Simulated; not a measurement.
# Monolayer SrBi2O4: surface electronic structure, part 4 of 4

Aim: the bands that angle-resolved photoemission would see on monolayer SrBi2O4, and the vacuum level. Spin–orbit coupling is left out of the bands unless a step names it.

DFT, LDA, plane-wave PAW, default files, scalar-relativistic.

So far, gap on the k-mesh (eV): step 2 (the crystal that the slab is cut from) 2.58.

## 4. Layer-resolved bands, DOS and potential (continued)

Regions along c: top from 12.4 to 18.2 Å, middle from 9.2 to 12.4 Å. The top region's edge passes close to a layer, so the weights are only a guide.

States with weight above 0.08 nearest the zero at X of the zone, within the window kept, -5.2 to 6.8 eV (levels that the program groups as degenerate share a row):

```csv
E (eV),"weight, total","weight, top","weight, middle"
-2.77,2.00,0.66,0.68
-2.38,2.00,0.80,0.40
-2.14,2.00,0.44,1.11
-1.52,2.00,0.68,0.63
-1.13,2.00,0.31,1.39
-0.95,2.00,0.61,0.79
-0.70,2.00,0.72,0.56
-0.46,2.00,0.50,0.99
-0.31,2.00,0.74,0.51
-0.25,2.00,0.71,0.58
```

States with weight above 0.08 nearest the zero at Γ of the zone, within the window kept, -5.2 to 6.8 eV (levels that the program groups as degenerate share a row):

```csv
E (eV),"weight, total","weight, top","weight, middle"
-1.24,1.00,0.12,0.77
-1.22,1.00,0.35,0.29
-1.08,1.00,0.29,0.42
-0.98,1.00,0.23,0.54
-0.64,1.00,0.35,0.31
-0.62,1.00,0.30,0.40
-0.49,1.00,0.33,0.35
-0.37,1.00,0.14,0.71
-0.26,1.00,0.35,0.30
-0.01,1.00,0.28,0.44
```

States with weight above 0.08 nearest the zero at Y of the zone, within the window kept, -5.2 to 6.8 eV (levels that the program groups as degenerate share a row):

```csv
E (eV),"weight, total","weight, top","weight, middle"
-1.38,1.00,0.36,0.28
-1.02,1.00,0.26,0.49
-1.01,1.00,0.26,0.49
-0.92,1.00,0.11,0.77
-0.82,1.00,0.22,0.56
-0.58,1.00,0.42,0.16
-0.53,1.00,0.19,0.62
-0.53,1.00,0.33,0.35
-0.11,1.00,0.33,0.34
-0.09,1.00,0.35,0.30
```

States with weight above 0.08 nearest the zero at S of the zone, within the window kept, -5.2 to 6.8 eV (levels that the program groups as degenerate share a row):

```csv
E (eV),"weight, total","weight, top","weight, middle"
-2.51,2.00,0.77,0.45
-2.34,2.00,0.82,0.36
-2.19,2.00,0.74,0.52
-1.91,2.00,0.80,0.41
-1.39,2.00,0.67,0.65
-1.17,2.00,0.66,0.68
-1.00,2.00,0.45,1.10
-0.75,2.00,0.51,0.99
-0.36,2.00,0.61,0.77
-0.29,2.00,0.70,0.60
```

The largest force component on a free atom is 0.133 eV/Å. The relaxation held a dispersion term that this run leaves out, so the two needn't agree; the term doesn't enter the levels.

## 5. Other settings

This step: DFT, LDA, plane-wave PAW, default files, scalar-relativistic; changed: scf.n_extra_bands = 32, scf.occupations.method = "tetrahedron_uncorrected".

Some settings are changed to see whether the read-outs move.

Contents of input.yaml:

```yaml
crystal:
  lattice:
    - [4.2253263388, 0.0, 0.0]
    - [0.0, 5.6197249895, 0.0]
    - [0.0, 0.0, 21.6372254022]
  atoms:
    - { symbol: Bi, position: [0.0, 0.6299503296, 0.6577166579] }
    - { symbol: O, position: [0.0, 0.9949112034, 0.6356458514] }
    - { symbol: O, position: [0.5, 0.7346260605, 0.6370058522] }
    - { symbol: Bi, position: [0.5, 0.1243632892, 0.6253343897] }
    - { symbol: O, position: [0.0, 0.4655682876, 0.5738013047] }
    - { symbol: O, position: [0.5, 0.083566892, 0.5330618286] }
    - { symbol: Sr, position: [0.5, 0.6541652387, 0.5177204988] }
    - { symbol: Sr, position: [0.0, 0.1922223456, 0.4822795012] }
    - { symbol: O, position: [0.0, 0.7628206923, 0.4669381714] }
    - { symbol: O, position: [0.5, 0.3808192967, 0.4261986953] }
    - { symbol: Bi, position: [0.0, 0.7220242951, 0.3746656103] }
    - { symbol: O, position: [0.0, 0.1117615238, 0.3629941478] }
    - { symbol: O, position: [0.5, 0.8514763809, 0.3643541486] }
    - { symbol: Bi, position: [0.5, 0.2164372547, 0.3422833421] }
kpoints:
  mp_grid: { grid: [6, 6, 1] }
scf:
  occupations: { method: tetrahedron_uncorrected }
  n_extra_bands: 32
hamiltonian:
  xc: lda
  pseudopotentials: { kind: paw }
output:
  forces: true
  write_potential: true
  volumetric_format: []
  dos:
    projected: true
    de: 0.05
    e_range: [-30, 12]
    method: { smearing: { sigma: 0.12, scheme: gaussian } }
```

Command:

```sh
$ dft run input.yaml --threads 4 --pin off --max-ram 14336MiB --backend cpu --events-out ev --progress --plain --runs-dir out
```

Numbers of over 12 decimals in the logs are rounded to 6 here.

Log:

```text
[...]
Crystal: 14 atoms, lattice volume = 513.780 Å³
Basis set: ecut = 420 eV, 9973 PW (Γ)
Bands: 96, of which v1, the nominal top of the filled ones, is band 64 counted from 1 (63 counted from 0)
Symmetry: 4 space group operations
[...]
k-points: 16 of 36
[...]
SCF iter   1: F=—  HF=-59678.122073 eV  |F-HF|=—  |Δ(HF+E_count)|=         —  Δρ=9.12e-3  dr2=3.94e-1  ethr=1.77e-3  ⟨swp⟩=8.1  Hψ=8232  notcnv=0  defer=224
[...]
SCF iter   9: F=-59678.025340 eV  HF=-59678.025340 eV  |F-HF|=4.99e-9  |Δ(HF+E_count)|=   2.53e-7  Δρ=2.91e-6  dr2=2.93e-8  ethr=7.81e-11  ⟨swp⟩=18.2  Hψ=13841  notcnv=0
SCF 1 converged in 9 iterations: F = -59678.025340 eV  dr2 = 2.93e-8
[...]
SCF converged after 9 iterations
Free energy (F): -59678.025340 eV
[...]
Internal energy: -59678.025340 eV  (E = F + TS)
E sigma→0 (E₀):  -59678.025340 eV
Fermi energy:    1.080745 eV
[...]
--- Forces (eV/Å), atoms counted from 1 ---
  atom   1  Bi     0.00000000    -0.00044634     0.13326927
  atom   2  O      0.00000000    -0.00496381     0.03190908
  atom   3  O      0.00000000    -0.00365956     0.02525094
  atom   4  Bi     0.00000000     0.00937168     0.10168784
  atom   5  O      0.00000000    -0.00039388     0.01547322
  atom   6  O      0.00000000     0.00362960     0.01223974
  atom   7  Sr     0.00000000    -0.00569328     0.01023029
  atom   8  Sr     0.00000000     0.00569328    -0.01023029
  atom   9  O      0.00000000    -0.00362960    -0.01223974
  atom  10  O      0.00000000     0.00039388    -0.01547322
  atom  11  Bi     0.00000000    -0.00937168    -0.10168784
  atom  12  O      0.00000000     0.00365956    -0.02525094
  atom  13  O      0.00000000     0.00496381    -0.03190908
  atom  14  Bi     0.00000000     0.00044634    -0.13326927
  max |Σ_I F_I| component: 2.17e-18 eV/Å
--- Band table (eV; the first three rows and the last of 16) ---
  k-point 0: bands = [... 60 lower, 0.5898, 0.7141, 0.8190, 1.0752, 4.5827, 4.6713, 5.4085, 5.4416, ... 28 higher]
  k-point 1: bands = [... 60 lower, 0.6260, 0.6847, 0.7562, 1.0596, 4.6598, 4.7282, 5.1050, 5.2093, ... 28 higher]
  k-point 2: bands = [... 60 lower, 0.5691, 0.6070, 0.8545, 1.0249, 4.6388, 4.6944, 4.8852, 4.9599, ... 28 higher]
  k-point 15: bands = [... 60 lower, 0.7176, 0.7176, 0.7940, 0.7940, 4.6910, 4.6910, 4.8058, 4.8058, ... 28 higher]
```

It took 15 s on 4 threads of Arm Neoverse V1, shared host; peak memory 1.6 GiB; 59 s of CPU time.

This step gave:

* Fermi energy: 1.081 eV

Simulated valence spectra by photon energy, shown to 13 eV, since a deeper line would dwarf them at some energies; the 100 % can be that line's tail at the edge; this run's widths, added to any smearing of the DOS itself: Gaussian 0.35 eV, Lorentzian 0.1 eV plus 0.08 an eV of depth. The intensity by binding energy, zero at the valence-band maximum; values in % of the maximum within 13 eV:

```csv
binding energy (eV),21.2 eV,100 eV,600 eV,1486.7 eV,8047.8 eV
-1.0,1.93,2.24,2.37,2.19,3.11
-0.5,4.55,4.85,4.00,2.95,4.46
0.0,45.0,45.0,28.1,13.7,25.2
0.5,95.5,94.9,57.0,24.5,39.4
1.0,98.7,98.7,58.2,23.7,31.9
1.5,77.1,77.2,47.6,21.5,31.8
2.0,57.0,55.8,37.6,19.8,34.0
2.5,51.2,49.3,35.0,20.2,37.3
3.0,38.7,36.9,27.4,17.3,34.0
3.5,37.7,35.9,27.8,18.4,37.2
4.0,24.5,23.3,19.3,13.9,28.4
4.5,20.2,19.3,16.5,12.5,25.5
5.0,9.93,9.95,9.49,7.97,15.0
5.5,4.39,4.90,6.30,6.10,10.6
6.0,2.17,2.96,5.69,6.02,10.5
6.5,1.96,3.01,7.48,7.86,15.4
7.0,2.72,4.16,11.9,12.1,27.0
7.5,3.79,5.63,16.7,16.6,39.4
8.0,3.62,5.46,15.9,16.0,37.2
8.5,5.12,7.29,20.5,20.5,49.8
9.0,7.06,9.51,26.3,26.3,67.0
9.5,6.71,9.24,26.0,26.2,64.6
10.0,3.00,5.23,16.7,17.6,34.9
10.5,1.33,3.63,14.0,15.2,23.3
11.0,0.765,3.42,15.5,16.9,21.9
11.5,-,3.80,20.2,21.5,25.2
12.0,-,4.80,30.1,31.4,34.2
12.5,-,7.11,53.6,54.4,56.2
```

Maxima picked by a test of local sharpness, so broad peaks and shoulders can be missing; peaks within 0.45 eV of a curve's cut are left out. Valence peaks, by row:

```csv
photon energy (eV),binding energy (eV),height (% of the maximum within 13 eV),main shell,its share (%)
21.2,9.25,7.677,O 2p,66.18
21.2,3.3,41.03,O 2p,82.82
21.2,0.9,100,O 2p,94.03
100,21.4,148.6,Bi 5d,98.24
100,15.85,30.17,O 2s,73.71
100,13.6,14.65,Sr 4p,37.54
100,9.25,10.27,O 2p,53.51
100,3.3,38.98,O 2p,92.97
100,0.9,100,O 2p,97.93
600,21.4,398.8,Bi 5d,97.9
600,15.85,110.8,O 2s,67.76
600,13.55,133.4,Sr 4p,80.26
600,9.25,28.33,Bi 6s,37.22
600,7.6,16.91,O 2s,39.81
600,3.3,29.65,O 2p,57.28
600,0.9,58.83,O 2p,80.19
1487,21.4,697.2,Bi 5d,99.24
1487,15.9,92.55,O 2s,45.56
1487,13.55,133.2,Sr 4p,82.33
1487,9.25,28.39,Bi 6s,51.45
1487,7.6,16.82,Bi 6s,44.46
1487,3.35,19.19,Bi 6p,41.9
1487,2.45,20.38,Bi 6p,35.62
1487,0.45,24.55,O 2p,41.81
8048,21.4,936.3,Bi 5d,99.53
8048,16,93.42,Bi 5d,45.04
8048,13.55,131.7,Sr 4p,79.6
8048,9.25,72.4,Bi 6s,81.38
8048,7.6,40.01,Bi 6s,75.4
8048,3.35,38.87,Bi 6p,72.51
8048,2.45,37.44,Bi 6p,68
8048,0.35,41.21,Bi 6s,50.15
```

Spectra as before, but with a recipe of its own (widths, and in some runs the light), which changes peak heights and what is resolved: Gaussian 0.35 eV, Lorentzian 0.1 eV plus 0.08 times the binding energy, unpolarised light, analyser at 60°, emission 0° from the normal, Fermi edge at 77 K; some photon energies differ too.

The two runs compared:

```csv
quantity,this run,base run,difference
"ionisation potential, upper face (eV)",4.9233,4.9234,-1.0e-4
gap on the k-mesh (eV),3.2444,3.2444,-6.9e-6
```

The ionisation potential, upper vacuum level less the lowest empty level (Kohn–Sham affinity) and gap on the k-mesh move by 0.00 eV at most against the base run, and the converged energy is the same to the last digits.

## 6. Results

| Quantity | Value |
| --- | --- |
| ionisation potential | 4.92 eV |
| electron affinity (Kohn–Sham) | 1.68 eV |

The valence top of monolayer SrBi2O4 lies 4.92 eV below the vacuum and the lowest empty level 1.68 eV. The gap on the path is indirect, from a point between X and Γ to a point between Y and S. The scalar-relativistic gap is 0.67 eV wider than in the crystal as given, the usual direction, since the bands that disperse along the stacking narrow in few sheets; relaxation of the sheet may add to it. At 21.2 eV the valence spectrum has its highest listed peaks within 10.8 eV at 0.9 eV (O 2p) and 3.3 eV (O 2p). At 1486.7 eV the valence spectrum has its highest listed peak within 13 eV at 9.3 eV (Bi 6s), and the deeper Bi 5d line at 21.4 eV is higher still (without the spin–orbit splitting that a measurement shows). The shell named is the one with most of the intensity, cross sections included, not always the one with most states there. The structure comes from a computed Materials Project entry, not from a measurement. Semilocal functionals put filled localised shells such as Bi 5d too near the top of the filled states. Spin–orbit coupling is left out, which matters for the heavy atoms here. The affinity uses the Kohn–Sham gap, which is too small, so the true affinity is lower and the true ionisation potential usually higher.

[Logs are printed without paths, hosts, clocks, repeated set-up lines and the standing remarks that a program may print on its own settings, such as how far it seeks lower states.]

[Hosts, paths, dates, database ids (printed as entryN), source tags and the programs' standing remarks are cut or masked in the printed files.]

[Maps of the electrostatic potential energy from the program leave out the sawtooth potential of an applied field or a dipole correction, so their vacuum need not be flat; work functions include it.]
